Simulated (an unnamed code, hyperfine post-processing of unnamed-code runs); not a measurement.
# Muon sites in CaClF, part 2 of 2

Wanted: stable muon positions in CaClF, their energies and their couplings to electrons and nuclei. The muon is a hydrogen atom in the runs.

unnamed code; PBE.

So far. Step 3 (Start at (-0.002, -0.005, 0.503), neutral cell): Nearest to the muon at the end: Cl 2.17 Å, Cl 2.17 Å, Ca 2.35 Å, Ca 2.35 Å, Cl 2.58 Å, Cl 2.58 Å. The cell keeps 1.00 μB; muon coupling A_iso 3683 MHz. Step 4 (Start at (-0.050, 0.195, 0.428), cell charge +1): Nearest to the muon at the end: Cl 1.54 Å, Cl 1.55 Å, Ca 2.62 Å, Ca 2.62 Å, Cl 3.21 Å, Cl 3.21 Å. The second moment of the nuclear dipoles gives a zero-field width Δ of 0.165 μs⁻¹.

**5. Start at (-0.121, 0.129, 0.497), neutral cell**

Level of this step: DFT, PBE, plane-wave PAW, PAW set soft_2, collinear spin, scalar-relativistic (unnamed code).

The electron is added to the relaxed positive state, to see whether it binds there.

input.yaml reads:

```yaml
crystal:
  lattice:
    - [0.0, -7.788, 0.0]
    - [-7.788, 0.0, 0.0]
    - [3.894, 3.894, -6.818]
  atoms:
    - { symbol: Ca, position: [0.848607306, 0.098398221, 0.1758991695] }
    - { symbol: Ca, position: [0.349063997, 0.1037453821, 0.1930558542] }
    - { symbol: Ca, position: [0.8539507758, 0.5988598061, 0.1930624544] }
    - { symbol: Ca, position: [0.3436231687, 0.5934237982, 0.1916002234] }
    - { symbol: Ca, position: [0.4068475784, 0.1516850368, 0.8011795256] }
    - { symbol: Ca, position: [0.9070843503, 0.1568874162, 0.8179493107] }
    - { symbol: Ca, position: [0.4122375683, 0.6620373287, 0.8026154663] }
    - { symbol: Ca, position: [0.9018855737, 0.6566449482, 0.8011778201] }
    - { symbol: Cl, position: [0.058895384, 0.3086882468, 0.6352397242] }
    - { symbol: Cl, position: [0.575907096, 0.3222341466, 0.6401244802] }
    - { symbol: Cl, position: [0.0724354515, 0.8257060283, 0.6401202562] }
    - { symbol: Cl, position: [0.5766263323, 0.8264335114, 0.6363764725] }
    - { symbol: Cl, position: [0.1797623563, 0.9333923168, 0.3540864607] }
    - { symbol: Cl, position: [0.6982212554, 0.9480141791, 0.3597719673] }
    - { symbol: Cl, position: [0.1790819206, 0.4288775898, 0.3575442991] }
    - { symbol: Cl, position: [0.683588238, 0.429557976, 0.3540874585] }
    - { symbol: F, position: [0.2519390029, 0.2526817143, -0.0029863309] }
    - { symbol: F, position: [0.7508783605, 0.2546496782, -0.0030312872] }
    - { symbol: F, position: [0.2567711126, 0.7490804575, -0.0027342663] }
    - { symbol: F, position: [0.7528784138, 0.7536550916, -0.0029307273] }
    - { symbol: F, position: [0.4992783652, 0.5065702548, -0.0027355585] }
    - { symbol: F, position: [0.0028797963, 0.5017421315, -0.0029846331] }
    - { symbol: F, position: [0.5038568258, 0.0026756499, -0.0029301794] }
    - { symbol: F, position: [0.004852444, 0.0006729397, -0.0030398658] }
    - { symbol: H, position: [-0.1211926733, 0.1285961502, 0.4974819057], spin: 0.8 }
magnetization:
  spin_polarized: true
kpoints:
  mp_grid: { grid: [2, 2, 2] }
scf:
  lower_state_search: "off"
  occupations: { method: fermi_dirac, width: 0.02 }
hamiltonian:
  xc: pbe
output:
  efg:
    contact_densities: true
    quadrupole_moments_barn: { Ca: -0.0408, Cl: -0.08112 }
  forces: true
# [... lines on directions and stored grids left out ...]
relax:
  f_tol: 0.03
  max_steps: 35
```

Launch:

```
dft run input.yaml --threads 4 --pin off --max-ram 8192MiB --backend cpu --events-out ev --progress --plain --runs-dir out
```

Numbers of over 12 decimals in the logs are rounded to 6 here.

What it wrote:

```text
Warning: the atoms were moved onto the symmetric positions of the space group found under crystal.symmetry.tolerance 1.0e-5 (fractional; no operation is sought that the atoms, as they stand in a round, miss by more than twice it, and no atom is moved by as much as it), and the run uses the moved positions. Before a round's move an operation carried an atom to 1.01e-4 Å from where it should land, the largest such dist [...]
[...]
Crystal: 25 atoms, lattice volume = 413.532 Å³
Basis set: ecut = 420 eV, 8115 PW (Γ), exchange–correlation on 108×108×120 points (8 copies of the dense FFT grid, shifted against one another)
Bands: 122, of which v1, the nominal top of the filled ones, is band 97 counted from 1 (96 counted from 0)
Symmetry: 2 space group operations
[...]
k-points: 6 of 8
[...]
Starting moments: Σ|m| = 0.8 μB on 1 of 25 sites
[...]
- { symbol: Ca, position: [0.905405, 0.654385, 0.802507] }
    - { symbol: Cl, position: [0.095155, 0.344953, 0.670030] }
    - { symbol: Cl, position: [0.576610, 0.327131, 0.640812] }
    - { symbol: Cl, position: [0.077333, 0.826408, 0.640812] }
    - { symbol: Cl, position: [0.571161, 0.820959, 0.651723] }
    - { symbol: Cl, position: [0.181362, 0.936923, 0.358204] }
    - { symbol: Cl, position: [0.657682, 0.907480, 0.364208] }
    - { symbol: Cl, position: [0.178225, 0.428023, 0.354178] }
    - { symbol: Cl, position: [0.687125, 0.431160, 0.358204] }
    - { symbol: F, position: [0.254525, 0.250992, 0.000811476] }
    - { symbol: F, position: [0.750420, 0.255372, -0.010443] }
    - { symbol: F, position: [0.253596, 0.757462, 0.00274986] }
    - { symbol: F, position: [0.755955, 0.754889, 0.00454955] }
    - { symbol: F, position: [0.507664, 0.503394, 0.00274986] }
    - { symbol: F, position: [0.00119421, 0.504323, 0.000811476] }
    - { symbol: F, position: [0.505091, 0.00575317, 0.00454955] }
    - { symbol: F, position: [0.00557361, 0.000217725, -0.010443] }
    - { symbol: H, position: [-0.135009, 0.114789, 0.419240] }
[key lines of the parts left out:]
SCF converged after 6 iterations
Magnetization: 1.0000 μB (97.0000 up, 96.0000 down)
Free energy (F): -29704.200523 eV
Fermi energy:    8.100055 eV
```

The job ended after 43 s (4 threads of AMD EPYC 9R45 (Zen 5), shared host; peak memory 1.6 GiB; 2.7 min of CPU time).

Relaxation path:

| step | energy less that of the first step (eV) | largest force component (eV/Å) |
| --- | --- | --- |
| 1 | 0.0000 | 1.1122 |
| 2 | -0.4988 | 1.3754 |
| 3 | -1.1849 | 0.7624 |
| 4 | -1.3983 | 0.2320 |
| 5 | -1.4445 | 0.0734 |
| 6 | -1.4491 | 0.0337 |
| 7 | -1.4552 | 0.0632 |
| 8 | -1.4683 | 0.1330 |
| 9 | -1.5151 | 0.1342 |
| 10 | -1.5531 | 0.1029 |
| 11 | -1.5530 | 0.1357 |
| 12 | -1.5531 | 0.1029 |
| 13 | -1.5530 | 0.1347 |
| 14 | -1.5583 | 0.0109 |

Relaxation steps 11, 13 were tried and not accepted.

Forces are held to the 2 operations that the run works with; a distortion that breaks them can't arise in this run.

The atoms that moved most (Å):

```
atom      dx      dy      dz  length
 H25  -0.197  -0.197   0.533   0.602
Cl14   0.333   0.333  -0.030   0.472
 Cl9  -0.147  -0.147  -0.237   0.315
Cl12   0.102   0.102  -0.105   0.179
 Ca6  -0.061  -0.061   0.119   0.147
 Ca7   0.053   0.053  -0.054   0.092
 Ca1  -0.033  -0.033   0.060   0.076
 F21   0.046  -0.044  -0.037   0.074
```

Final coordinates:

```xyz
25
Lattice="0.0000 -7.7880 0.0000 -7.7880 0.0000 0.0000 3.8940 3.8940 -6.8180" Properties=species:S:1:pos:R:3 pbc="T T T"
Ca   -0.1145   -5.9570   -1.1394
Ca   -0.0144   -1.9925   -1.3652
Ca   -3.9380   -5.8569   -1.3652
Ca   -3.8791   -1.9337   -1.3067
Ca    1.9162   -0.0260   -5.4715
Ca    1.9025   -3.9401   -5.4576
Ca   -1.9780   -0.0326   -5.5262
Ca   -1.9714   -3.9263   -5.4715
Cl   -0.0774    1.8680   -4.5683
Cl   -0.0524   -1.9953   -4.3691
Cl   -3.9407    1.8931   -4.3691
Cl   -3.8558   -1.9104   -4.4434
Cl   -5.9019   -0.0176   -2.4422
Cl   -5.6492   -3.7038   -2.4832
Cl   -1.9543   -0.0088   -2.4148
Cl   -1.9630   -3.9565   -2.4422
F    -1.9516   -1.9791   -0.0055
F    -2.0295   -5.8849    0.0712
F    -5.8884   -1.9643   -0.0187
F    -5.8614   -5.8697   -0.0310
F    -3.9097   -3.9430   -0.0187
F    -3.9245   -0.0061   -0.0055
F    -0.0271   -3.9159   -0.0310
F    -0.0424   -0.0841    0.0712
H     0.7385    2.6840   -2.8584
```

Nearest to the muon at the end: Cl 2.02 Å, Cl 2.06 Å, Ca 2.10 Å, Cl 2.96 Å, Cl 2.96 Å, Ca 3.08 Å. The cell keeps 1.00 μB; muon coupling A_iso 3499 MHz.

**6. The sites together**

```
start  cell charge  energy above the lowest of this charge (eV)  nearest atoms (Å)  A_iso (MHz)  Δ (μs⁻¹)
    1           +1                                         0.00   Cl 1.55, Cl 1.55            -     0.165
    1            0                                         0.00   Cl 2.17, Cl 2.17         3683         -
    2           +1                                         0.00   Cl 1.54, Cl 1.55            -     0.165
    2            0                                         0.24   Cl 2.02, Cl 2.06         3499         -
```

**7. Results**

```json
{
  "lowest site found, positive muon": "Cl 1.54, Cl 1.55 Å; Δ 0.165 μs⁻¹",
  "lowest site found, muonium": "Cl 2.17, Cl 2.17 Å; A_iso 3683 MHz"
}
```

What this shows: The positive muon sits between Cl and Cl, at 1.54 and 1.55 Å. The lowest neutral state keeps 83 % of free muonium's measured coupling (4463 MHz, which PBE overshoots by a few per cent), a compact atom in a cage. In zero field the polarisation of the positive muon would relax on a scale of 1/Δ = 6.1 μs. Free of nuclear spins, muonium would precess near 14 MHz per mT in a weak transverse field; couplings to neighbouring nuclei split and damp that line. Two starts end with the same nearest neighbours, probably on sites alike in the crystal; the cell's shape and the force tolerance can still part their energies a little. Only a few starting points were tried, so a lower site may exist. The muon is held at rest: its zero-point motion, several tenths of an eV, can reorder sites and changes contact couplings. A charged cell sits in a uniform background, and the muon's images lie only 7.8 Å apart, which can shift site energies by tenths of an eV. Semilocal functionals tend to spread the electron of a neutral centre too far.

[Logs are printed without paths, hosts, clocks, repeated set-up lines and the standing remarks that a program may print on its own settings, such as how far it seeks lower states.]

[Hosts, paths, dates, database ids (printed as entryN), source tags and the programs' standing remarks are cut or masked in the printed files.]
